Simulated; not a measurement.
# Bands by layer and vacuum level of the (100) face of CsCl-type LaMg (slab La2Mg3)

How far below the vacuum do the levels of the (100) face of CsCl-type LaMg (slab La2Mg3) lie, and where along the normal do they sit?

Method: DFT, PBEsol+U, plane-wave PAW, default files, scalar-relativistic, in the first sound run; inputs show where later runs differ.

## Step 1: Starting point

The cell holds 5 atoms: 3 Mg and 2 La. Its edges and angles: a = 3.965 Å, b = 3.965 Å, c = 21.930 Å, α = 90.0°, β = 90.0°, γ = 90.0°. It derives from LaMg. How the cell was made: not stoichiometric; both faces alike. Regions: L1, 1 atom (1 Mg); L2, 1 atom (1 La); L3, 1 atom (1 Mg); rest, 2 atoms (1 La and 1 Mg). Vacuum lies along c.

## Step 2: Relaxing the atoms

The cut or typed positions aren't at rest, and spectra shift with geometry, so the relaxation comes first. 1 atoms are held to stand for the bulk.

Contents of input.yaml:

```yaml
crystal:
  lattice:
    - [3.965, 0.0, 0.0]
    - [0.0, 3.965, 0.0]
    - [0.0, 0.0, 21.93]
  atoms:
    - { symbol: Mg, position: [1.0, 1.0, 0.680802554] }
    - { symbol: La, position: [0.5, 0.5, 0.590401277] }
    - { symbol: Mg, position: [1.0, 1.0, 0.5] }
    - { symbol: La, position: [0.5, 0.5, 0.409598723] }
    - { symbol: Mg, position: [1.0, 1.0, 0.319197446] }
kpoints:
  mp_grid: { grid: [8, 8, 1] }
scf:
  occupations: { method: fermi_dirac, width: 0.05 }
  n_extra_bands: 8
hamiltonian:
  xc: pbesol
  pseudopotentials: { kind: paw }
  hubbard: [{ species: La, l: f, u_eff: 6 }]
output:
  forces: true
  write_potential: true
  volumetric_format: []
relax:
  f_tol: 0.03
  max_steps: 45
  constraints: [{ sites: [2] }]
```

On the command line:

```bash
> dft run input.yaml --threads 2 --pin off --max-ram 4096MiB --backend cpu --events-out ev --progress --plain --runs-dir out
```

Planned after this: bands by layer; with spin–orbit coupling; core holes; density and potential on the grid. Settings of the main run: cutoff 420 eV, 10×10×1 k-mesh, Fermi-Dirac occupations, smearing width 0.05 eV, photon energies (21.2, 40.8, 1486.7, 2984.3, 5414.7) eV, gaussian fwhm 0.6 eV, lorentzian fwhm at zero 0.05 eV, sample temperature 300 K, light linear, emission gaussian fwhm 0.3 eV, emission angle 60 deg from the normal, DOS method Gaussian, spectral half width 0.05 eV, supercell matrix ([1, 0, 0], [0, 1, 0], [0, 0, 1]), primitive lattice ([3.965, 0.0, 0.0], [0.0, 3.965, 0.0], [0.0, 0.0, 21.93]) Å, paw.

Before running: what should come out for the work function and states held at the top?

The Fermi level of the (100) face of CsCl-type LaMg (slab La2Mg3) lies 3.47 eV below the vacuum. 1 level of weight over 0.3 between −3.0 and 3.0 eV at the labelled points keeps to the outer layers (over 36 % in the top region, under 6 % in the middle), as surface states do (in so thin a slab a quantum-well level with a node in the middle can look the same); it lies at -1.98 eV (X). At 21.2 eV the valence spectrum has its highest listed peaks within 10.8 eV at 0.3 eV (La 5d) and 2.2 eV (La 5d).

| Quantity | Value |
| --- | --- |
| work function | 3.47 eV |
| states held at the top | -1.98 eV at X (48 % on each face) |

At 1486.7 eV the valence spectrum has its highest listed peaks within 13 eV at 0.3 eV (La 5d) and 2.3 eV (La 5d), and the deeper La 5p line at 16.7 eV is higher still (without the spin–orbit splitting that a measurement shows). The shell named is the one with most of the intensity, cross sections included, not always the one with most states there. With spin-orbit coupling on, the work function stays within 0.02 eV. Small or evenly spaced maxima in the DOS and spectra can be ripples of the k-mesh or the slab's few quantum-well levels. The slab's own atoms span 7.9 Å, so bulk bands appear as a few quantum-well levels, and states of the two faces can mix.

Measured cost of this study's runs, whether or not they are used above (La2Mg3, 5 atoms, cutoff 420 eV), all on 2 threads of Arm Neoverse V1, shared host:

| run | level | k-mesh | wall time |
| --- | --- | --- | --- |
| relaxation of atoms | PBEsol+U | 8×8×1 | 16 s |
| SCF, states at listed k-points, fields at the nuclei and DOS | PBEsol+U | 10×10×1 | 35 s |
| SCF and bands | PBEsol+U, spin-orbit | 10×10×1 | 9.3 min |
| SCF | PBEsol+U | 10×10×1 | 14 s |

[Logs are printed without paths, hosts, clocks, repeated set-up lines and the standing remarks that a program may print on its own settings, such as how far it seeks lower states.]

[Hosts, paths, dates, database ids (printed as entryN), source tags and the programs' standing remarks are cut or masked in the printed files.]

[Maps of the electrostatic potential energy from the program leave out the sawtooth potential of an applied field or a dipole correction, so their vacuum need not be flat; work functions include it.]
